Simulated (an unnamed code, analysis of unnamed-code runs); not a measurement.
# F centre in BaF2: optical absorption band against experiment, part 2 of 2

Aim: the optical absorption band of the F centre in BaF2, to be set beside the measurement. Set-up: r2SCAN, 96-site cell, r2SCAN lattice, 500 eV, k: the zone centre alone. The model is a cell of 96 host atoms with 1 F taken out. The excitation energy is a difference of total energies with one electron moved up within one spin channel. A meta-GGA costs about twice a GGA and mends lattice constants and part of the gap.

unnamed code; r2SCAN, 96-site cell, r2SCAN lattice, 500 eV, k: the zone centre alone.

So far, integral of the absolute spin density (μB): step 2 (relaxation, charge 0) 1.03.

### Step 3. Ground state

Both spins' levels are needed to pick the two between which the electron moves, so the ground state is solved with empty bands.

This step: plane-wave PAW DFT, r2SCAN; single point of a defect supercell.

The input, ground/input.yaml:

```yaml
crystal:
  lattice:
    - [12.38923603, 0.0, 0.0]
    - [0.0, 12.38923603, 0.0]
    - [0.0, 0.0, 12.38923603]
  atoms:
    - { symbol: Ba, position: [-4.725e-06, -4.725e-06, -4.725e-06] }
    - { symbol: Ba, position: [0.000185577, 0.250008831, 0.250008831] }
[... 3 atom lines left out ...]
    - { symbol: F, position: [0.125507675, 0.375, 0.375] }
    - { symbol: F, position: [0.375, 0.125507675, 0.375] }
    - { symbol: F, position: [0.375, 0.375, 0.125507675] }
[... 6 atom lines left out ...]
    - { symbol: Ba, position: [0.247996169, 0.247996169, 0.502003831] }
[... 3 atom lines left out ...]
    - { symbol: F, position: [0.375, 0.375, 0.624492325] }
[... 6 atom lines left out ...]
    - { symbol: Ba, position: [0.247996169, 0.502003831, 0.247996169] }
[... 3 atom lines left out ...]
    - { symbol: F, position: [0.375, 0.624492325, 0.375] }
[... 15 atom lines left out ...]
    - { symbol: F, position: [0.375416042, 0.625383945, 0.625383945] }
[... 2 atom lines left out ...]
    - { symbol: Ba, position: [0.502003831, 0.247996169, 0.247996169] }
[... 3 atom lines left out ...]
    - { symbol: F, position: [0.624492325, 0.375, 0.375] }
[... 2 atom lines left out ...]
    - { symbol: F, position: [0.625383945, 0.124616055, 0.374583958] }
[... 27 atom lines left out ...]
    - { symbol: Ba, position: [0.502003831, 0.502003831, 0.502003831] }
[... 10 atom lines left out ...]
    - { symbol: F, position: [0.875, 0.875, 0.875] }
basis:
  ecutwfc: 500
  xc_grid: 2
hamiltonian:
  xc: r2scan
kpoints:
  mp_grid: { grid: [1, 1, 1] }
magnetization:
  spin_polarized: true
  initial_magnetization: 1
  spin_locking: { lock_magnetization: hard }
scf:
  occupations: { method: fermi_dirac, width: 0.01 }
  max_iter: 120
  n_extra_bands: 30
  lower_state_search: "off"
output:
  forces: true
  eigenvalues: true
  eigenstates: { localisation: true }
checkpoint:
  read: "../relax.run"
  write: "../ground.run"
  compress: false
  write_wavefunctions: true
  write_every: 100000
```

Command:

```console
dft run input.yaml --threads 2 --pin off --max-ram 4710MiB --backend cpu --events-out ev --progress --plain --runs-dir out
```

Numbers of over 12 decimals in the logs are rounded to 6 here.

What it wrote:

```text
[...]
Warning: the band count 411 (scf.n_extra_bands) hosts the net moment |M| = 1.0000 μB (N_el = 761) but caps the reachable moment at 2·n_bands − N_el = 61.0000 μB, below the 476 bands that the automatic rule leaves for it — a moment growing past the seed, or [...]
[...]
Crystal: 95 atoms, lattice volume = 1901.663 Å³
Basis set: ecut = 500 eV, 48489 PW (Γ), exchange–correlation on 192×192×192 points (8 copies of the dense FFT grid, shifted against one another)
Bands: 411, of which v1, the nominal top of the filled ones, is band 381 counted from 1 (380 counted from 0)
Symmetry: 24 space group operations
[...]
k-points: 1
[...]
--- Forces (eV/Å), atoms counted from 1 ---
  atom   1  Ba     0.00184612     0.00184612     0.00184612
  atom   2  Ba     0.00041577     0.00501657     0.00501657
  [... 3 atoms left out ...]
  atom   6  F     -0.01591635     0.00000000     0.00000000
  atom   7  F      0.00000000    -0.01591635    -0.00000000
  atom   8  F      0.00000000    -0.00000000    -0.01591635
  [... 6 atoms left out ...]
  atom  15  Ba     0.01124867     0.01124867    -0.01124867
  [... 3 atoms left out ...]
  atom  19  F     -0.00000000    -0.00000000     0.01591635
  [... 6 atoms left out ...]
  atom  26  Ba     0.01124867    -0.01124867     0.01124867
  [... 3 atoms left out ...]
  atom  30  F      0.00000000     0.01591635    -0.00000000
  [... 18 atoms left out ...]
  atom  49  Ba    -0.01124867     0.01124867     0.01124867
  [... 3 atoms left out ...]
  atom  53  F      0.01591635     0.00000000     0.00000000
  [... 30 atoms left out ...]
  atom  84  Ba    -0.01124867    -0.01124867    -0.01124867
  [... 11 atoms left out ...]
  max |Σ_I F_I| component: 4.12e-18 eV/Å
--- Band table (eV) ---
[...]
[key lines of the parts left out:]
SCF converged after 2 iterations
Magnetization: 1.0000 μB (381.0000 up, 380.0000 down)
Free energy (F): -242089.525556 eV
Fermi energy:    9.143646 (↑ 9.343708, ↓ 6.181130) eV
```

The job ended after 59 s (2 threads of AMD EPYC 9R14 (Zen 4), shared host; peak memory 3.8 GiB; 1.9 min of CPU time).

This step gave:

```
free energy                           : -242089.5256 eV
total moment                          : 1 μB
integral of the absolute spin density : 1.026 μB
spin contamination                    : 5.62e-4
```

States next to the filling edge at the first k-point, on the run's own zero (eigenstates.tsv). The participation number counts the atoms that a state is spread over, of 95; bands count from 0.

| spin | band | energy (eV) | occupation | participation | largest share on | share |
| --- | --- | --- | --- | --- | --- | --- |
| down | 374 | 2.594 | 1.00 | 47.5 | F8 | 0.05 |
| down | 375 | 2.594 | 1.00 | 46.0 | F59 | 0.04 |
| down | 376 | 2.594 | 1.00 | 48.0 | F19 | 0.04 |
| down | 377 | 2.596 | 1.00 | 48.3 | F23 | 0.05 |
| down | 378 | 2.596 | 1.00 | 47.7 | F35 | 0.05 |
| down | 379 | 2.596 | 1.00 | 49.3 | F59 | 0.04 |
| down | 380 | 9.746 | 0.00 | 36.1 | Ba15 | 0.06 |
| down | 381 | 10.299 | 0.00 | 74.9 | Ba26 | 0.04 |
| down | 382 | 10.299 | 0.00 | 76.9 | Ba15 | 0.03 |
| down | 383 | 10.299 | 0.00 | 75.4 | Ba84 | 0.03 |
| down | 384 | 10.431 | 0.00 | 38.5 | Ba15 | 0.07 |
| up | 375 | 2.593 | 1.00 | 46.8 | F7 | 0.04 |
| up | 376 | 2.593 | 1.00 | 48.3 | F19 | 0.04 |
| up | 377 | 2.595 | 1.00 | 47.5 | F23 | 0.05 |
| up | 378 | 2.595 | 1.00 | 48.8 | F35 | 0.05 |
| up | 379 | 2.595 | 1.00 | 47.6 | F59 | 0.05 |
| up | 380 | 8.542 | 1.00 | 9.5 | Ba15 | 0.15 |
| up | 381 | 10.146 | 0.00 | 86.5 | F41 | 0.01 |
| up | 382 | 10.238 | 0.00 | 49.5 | Ba49 | 0.06 |
| up | 383 | 10.238 | 0.00 | 49.4 | Ba84 | 0.06 |
| up | 384 | 10.238 | 0.00 | 52.7 | Ba15 | 0.05 |
| up | 385 | 10.518 | 0.00 | 60.8 | Ba1 | 0.03 |

Under r2SCAN at the zone centre alone, the highest filled state is spin up, spread over 10 of 95 atoms, and the lowest empty one, 1.20 eV above it, is spin down, spread over 36 of 95 atoms.

The atoms' spheres hold 0.16 of the 1 μB, none over 0.03 μB.

### Step 4. Excited state at the ground state's structure

One electron is moved to the upper level and held there by its overlap; at the ground state's structure the energy difference is the vertical absorption.

This step: plane-wave PAW DFT, r2SCAN; single point of a defect supercell.

excited/input.yaml, as its differences from ground/input.yaml of step 3:

```diff
@@ -44,4 +44,9 @@
 scf:
-  occupations: { method: fermi_dirac, width: 0.01 }
-  max_iter: 120
+  occupations:
+    method: fermi_dirac
+    width: 0.01
+    excite:
+      from: { channel: up, k: 0, band: v1, track: overlap }
+      to: { channel: up, k: 0, band: [c2, c4], track: overlap }
+  max_iter: 150
   n_extra_bands: 30
@@ -50,7 +55,5 @@
   forces: true
-  eigenvalues: true
-  eigenstates: { localisation: true }
 checkpoint:
-  read: "../relax.run"
-  write: "../ground.run"
+  read: "../ground.run"
+  write: "../excited.run"
   compress: false
```

What it wrote:

```text
[...]
Crystal: 95 atoms, lattice volume = 1901.663 Å³
Basis set: ecut = 500 eV, 48489 PW (Γ), exchange–correlation on 192×192×192 points (8 copies of the dense FFT grid, shifted against one another)
Bands: 411, of which v1, the nominal top of the filled ones, is band 381 counted from 1 (380 counted from 0)
Symmetry: 24 space group operations
[...]
k-points: 1
Excitation: hole v1 ↑ at k 0, (0, 0, 0); particle c2 to c4 ↑ at k 0, (0, 0, 0); 1.000000e0 electrons a cell; the bands as a deck names them, k counted from 0 among the points solved; in brackets its point in fractional reciprocal coordinates
[...]
--- Forces (eV/Å), atoms counted from 1 ---
  atom   1  Ba     0.01061765     0.01061765     0.01061765
  atom   2  Ba     0.01448529    -0.02301739    -0.02301739
  [... 3 atoms left out ...]
  atom   6  F      0.17463400     0.00000000     0.00000000
  atom   7  F      0.00000000     0.17463400    -0.00000000
  atom   8  F      0.00000000     0.00000000     0.17463400
  [... 6 atoms left out ...]
  atom  15  Ba    -0.20931771    -0.20931771     0.20931771
  [... 3 atoms left out ...]
  atom  19  F      0.00000000     0.00000000    -0.17463400
  [... 6 atoms left out ...]
  atom  26  Ba    -0.20931771     0.20931771    -0.20931771
  [... 3 atoms left out ...]
  atom  30  F      0.00000000    -0.17463400    -0.00000000
  [... 18 atoms left out ...]
  atom  49  Ba     0.20931771    -0.20931771    -0.20931771
  [... 3 atoms left out ...]
  atom  53  F     -0.17463400     0.00000000     0.00000000
  [... 30 atoms left out ...]
  atom  84  Ba     0.20931771     0.20931771     0.20931771
  [... 11 atoms left out ...]
  max |Σ_I F_I| component: 1.26e-16 eV/Å
--- Band table (eV) ---
[...]
[key lines of the parts left out:]
Converged-ψ floor refinement (derivative, response, wavefunction or occupation consumer): ⟨swp⟩=2.5  Hψ=1947  notcnv=0
SCF converged after 17 iterations
Magnetization: 1.0000 μB (381.0000 up, 380.0000 down)
Free energy (F): -242087.806941 eV
Fermi energy:    5.750819 (↑ 6.417475, ↓ 5.747855) eV  (of the remaining states, beside the excitation)
```

Wall time 2.9 min (2 threads); peak memory 4.1 GiB; 5.7 min of CPU time.

This step gave:

```yaml
free_energy: -242087.8069 eV
total_moment: 1 μB
integral_of_the_absolute_spin_density: 1.022 μB
spin_contamination: 4.30e-4
```

### Step 5. Outcome

```json
{
  "difference of the two Kohn-Sham levels": "1.70 eV",
  "vertical absorption energy": "1.72 eV",
  "time of the whole chain": "10 min on 2 threads"
}
```

Vertical absorption energy: computed 1.72 eV, measured 2.03 eV; 0.31 eV below the measurement. The excited 2p-like state of an F centre is diffuse and lies near the conduction band, so small cells and semilocal functionals mix it with band states. The measured peak is a vertical transition broadened by phonons.

[Logs are printed without paths, hosts, clocks, repeated set-up lines and the standing remarks that a program may print on its own settings, such as how far it seeks lower states.]

[Hosts, paths, dates, database ids (printed as entryN), source tags and the programs' standing remarks are cut or masked in the printed files.]

[For some hosts the program warned that the k-mesh of the response run may be too coarse for force constants and the static dielectric constant; such warnings are not shown here.]
